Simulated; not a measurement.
# AlN (P6_3mc): Ti_Al, q = +1, part 2 of 2

Wanted: the geometry of Ti_Al at charge +1 in AlN (P6_3mc), and the states that it brings. We take a cell of 72 host atoms with 1 Al taken out and 1 Ti put in.

Plane-wave PAW DFT, r2SCAN; relaxation and single points of a defect supercell at fixed charge in a uniform background.

So far: Starting point; Relaxation, r2SCAN.

**2. Relaxation, r2SCAN (continued)**

Level of this step: plane-wave PAW DFT, r2SCAN; relaxation of all atoms of a defect supercell at fixed charge in a uniform background; PAW set soft_1.

Step by step:

```tsv
step	energy less that of the first step (eV)	largest force component (eV/Å)
1	0.0000	2.3212
2	-1.5847	0.9752
3	-2.1091	0.1348
4	-2.1111	0.0355
5	-2.1112	0.0145
```

The atoms that moved most (Å, from the sites as typed, ahead of the random displacement, the mean shift of all atoms taken out):

```tsv
atom	dx	dy	dz	length
Al33	0.016	-0.009	-0.040	0.044
Al9	-0.014	-0.007	-0.039	0.042
Al41	-0.001	0.016	-0.038	0.042
N35	0.030	-0.018	-0.012	0.037
N43	-0.005	0.034	-0.012	0.036
N11	-0.032	-0.013	-0.012	0.036
Al26	0.006	-0.034	0.011	0.036
Al58	0.032	0.012	0.011	0.036
```

The largest force component ends at 0.0145 eV/Å, within the tolerance of 0.02 eV/Å. The energy fell by 2.11 eV, counted from the randomly displaced start.

Neighbours of Ti34 at the end:

```tsv
atom	distance (Å)
N35	1.911
N11	1.915
N43	1.916
N40	1.929
N36	3.022
Al33	3.082
Al41	3.082
Al9	3.083
Al37	3.126
Al13	3.128
Al45	3.128
Al58	3.136
Al26	3.136
Al2	3.137
Al66	3.137
Al10	3.140
```

**3. Single point**

The relaxed structure is kept and the sampling changed to a 2×2×2 shifted mesh. This run also reports how far each state near the gap is spread.

The sampling is now a 2×2×2 shifted mesh.

qp1.point/input.yaml

```yaml
crystal:
  checkpoint: "../qp1.relax.run"
  host: checkpoint
total_charge: 1
basis:
  ecutwfc: 500
  xc_grid: 2
hamiltonian:
  xc: r2scan
  pseudopotentials: { kind: paw, paw: { folder: soft_1 } }
kpoints:
  mp_grid: { grid: [2, 2, 2], shift: [0.5, 0.5, 0.5] }
scf:
  occupations: { method: fermi_dirac, width: 0.01 }
  max_iter: 100
output:
  forces: true
  eigenvalues: true
  charged_corrections:
    epsilon: [4.49, 4.49, 4.72]
    static_epsilon: [8.15, 8.15, 9.65]
    defect_position: [0.444444, 0.555556, 0.499602]
  eigenstates: { localisation: true }
  populations: true
checkpoint:
  read: "../qp1.relax.run"
  write: "../qp1.point.run"
  compress: false
  write_wavefunctions: false
  write_every: 100000
```

The run is started by

```sh
dft run input.yaml --threads 4 --pin off --max-ram 7536MiB --backend cpu --events-out ev --progress --plain --runs-dir out
```

Numbers of over 12 decimals in the logs are rounded to 6 here.

Output:

```text
[...]
crystal.checkpoint: the structure is that of <dir>, a `relax` run, at its step 5: its result, under r2scan at a charge of 1 e; 72 atoms read, 0 with a starting moment; crystal.structure_sha256 for this input is
[...]
Crystal: 72 atoms, lattice volume = 748.907 Å³
Basis set: ecut = 500 eV, 18913 PW (Γ), exchange–correlation on 144×144×150 points (8 copies of the dense FFT grid, shifted against one another)
Bands: 220, of which v1, the nominal top of the filled ones, is band 148 counted from 1 (147 counted from 0)
Symmetry: 1 space group operations
[...]
k-points: 4 of 8 (time reversal used)
[...]
SCF iter   7: F=-35398.514559 eV  HF=-35398.514559 eV  |F-HF|=8.11e-9  |Δ(HF+E_count)|=   6.40e-8  Δρ=2.29e-6  dr2=2.87e-8  dr2_τ=4.93e-9  ethr=3.38e-11  ⟨swp⟩=6.0  Hψ=3710  notcnv=0
SCF 1 converged in 7 iterations: F = -35398.514559 eV  dr2 = 2.87e-8
[...]
SCF converged after 7 iterations
Free energy (F): -35398.514559 eV
[...]
Internal energy: -35398.514559 eV  (E = F + TS)
E sigma→0 (E₀):  -35398.514559 eV
Fermi energy:    8.786118 eV
[...]
--- Forces (eV/Å), atoms counted from 1 ---
  atom   1  Al     0.02787711    -0.01496531    -0.02492306
  atom   2  Al     0.02042011     0.02390622     0.00486593
  [... 8 atoms left out ...]
  atom  11  N      0.04532443    -0.06364619     0.02612345
  [... 1 atom left out ...]
  atom  13  Al     0.02608248    -0.01515616    -0.01754429
  [... 20 atoms left out ...]
  atom  34  Ti    -0.06733211     0.04221854    -0.03010088
  atom  35  N      0.03874092    -0.01797016     0.01338493
  atom  36  N     -0.04351191     0.02676125     0.02494647
  atom  37  Al     0.02543547    -0.01607230    -0.02321638
  [... 2 atoms left out ...]
  atom  40  N     -0.04005445     0.01745892     0.00244224
  atom  41  Al     0.03503021    -0.01194634    -0.03231537
  [... 1 atom left out ...]
  atom  43  N      0.08153487    -0.01288740     0.02122942
  [... 1 atom left out ...]
  atom  45  Al     0.02728586    -0.01404897    -0.01684657
  [... 27 atoms left out ...]
  max |Σ_I F_I| component: 3.70e-2 eV/Å
[...]
F Makov-Payne    = n/a  (the rows are of the electrons' constant alone; dft place-levels tells what screens the charge)
[...]
--- Band table (eV) ---
[...]
[... further k-points left out ...]
--- Löwdin populations: 72 sites ---
  site symbol       q [e]
     0     Al      1.8546
     1     Al      1.8681
  [... 8 atoms left out ...]
    10      N      5.9538
  [... 1 atom left out ...]
    12     Al      1.8720
  [... 20 atoms left out ...]
    33     Ti     10.6624
    34      N      5.9521
    35      N      6.0650
    36     Al      1.8721
  [... 2 atoms left out ...]
    39      N      5.9522
    40     Al      1.8685
  [... 1 atom left out ...]
    42      N      5.9540
  [... 1 atom left out ...]
    44     Al      1.8719
  [... 27 atoms left out ...]
  spilling = 0.008024 (of n_electrons = 296.000000)
```

Wall time 80 s (4 threads of Arm Neoverse V1, shared host); peak memory 4 GiB.

Under r2SCAN at a 2×2×2 shifted mesh the largest force component on this structure is 0.08 eV/Å.

From eigenstates.tsv, first k-point; energies on the run's zero. The participation number counts the atoms that a state is spread over, of 72; bands count from 0.

```tsv
spin	band	energy (eV)	occupation	participation	largest share on	share
both	142	6.480	2.00	38.8	N15	0.05
both	143	6.496	2.00	39.3	N39	0.06
both	144	6.642	2.00	39.4	N36	0.06
both	145	6.677	2.00	38.6	N23	0.05
both	146	6.737	2.00	37.3	N56	0.04
both	147	6.832	2.00	40.9	N55	0.04
both	148	10.737	0.00	1.9	Ti34	0.72
both	149	10.773	0.00	1.9	Ti34	0.72
both	150	11.351	0.00	3.5	Ti34	0.52
both	151	11.470	0.00	3.2	Ti34	0.55
both	152	11.746	0.00	3.3	Ti34	0.53
```

Under r2SCAN at the first k-point of a 2×2×2 shifted mesh, the highest filled state is spread over 41 of 72 atoms, and the lowest empty one, 3.91 eV above it, is spread over 2 of 72 atoms.

Valence electrons by atom (Löwdin), nearest atoms first, with the excess over far atoms of the same element, which can also hold differences between inequivalent host sites (the log counts sites from 0):

```tsv
atom	distance from the centre (Å)	electrons	excess
Ti34	0.03	10.662	-
N40	1.90	5.952	-0.111
N35	1.92	5.952	-0.111
N43	1.92	5.954	-0.109
N11	1.93	5.954	-0.109
N36	3.05	6.065	0.002
Al37	3.10	1.872	0.016
Al45	3.10	1.872	0.016
```

**4. Summary of results**

```
charge                                                                 : +1
total moment                                                           : none, the run has no spin polarisation
energy gained in the first finished relaxation of this state as set up : 2.11 eV, from the randomly displaced start
largest displacement from the ideal sites                              : 0.04 Å
neighbours of Ti34                                                     : N 1.91, N 1.92, N 1.92, N 1.93, N 3.02, Al 3.08, Al 3.08, Al 3.08, Al 3.13, Al 3.13, Al 3.13, Al 3.14, Al 3.14, Al 3.14 Å
correction by place-levels, image charge and alignment (r2SCAN)        : 0.41 eV
move of Ti34 off its site                                              : 0.03 Å
highest filled state at the first k-point                              : spread over 41 of 72 atoms
lowest empty state at the first k-point                                : 3.91 eV above it, spread over 2 of 72 atoms
```

At charge +1 the cell relaxes by 2.11 eV from its start (a figure that depends in part on that start) in its first finished relaxation; after the last one (r2SCAN) atoms stand up to 0.04 Å from the ideal sites; at the first k-point the highest filled state is spread over 41 of 72 atoms and the lowest empty one lies 3.91 eV above it. place-levels (r2SCAN) holds charge +1 at 0 μB, and puts (+1/0) at 3.27 eV above the valence top, with a gap of 4.88 eV. The energy fell by 2.111 eV from the randomly displaced start; against the sites as typed, Al33 ends farthest off, by 0.04 Å, once the mean shift is taken out. Against a neutral run at the same places, place-levels reads the difference in charge as narrow (0.88 Å where it is widest against the cell, wide from 1.40 Å); the carrier so read can be that of either run. Limits: r2SCAN makes the gap too small and tends to spread out bound carriers.

[Logs are printed without paths, hosts, clocks, repeated set-up lines and the standing remarks that a program may print on its own settings, such as how far it seeks lower states.]

[Hosts, paths, dates, database ids (printed as entryN), source tags and the programs' standing remarks are cut or masked in the printed files.]

[A defect's name tells the site on which it was built; relaxed atoms can leave that site.]

[For some hosts the program warned that the k-mesh of the response run may be too coarse for force constants and the static dielectric constant; such warnings are not shown here.]
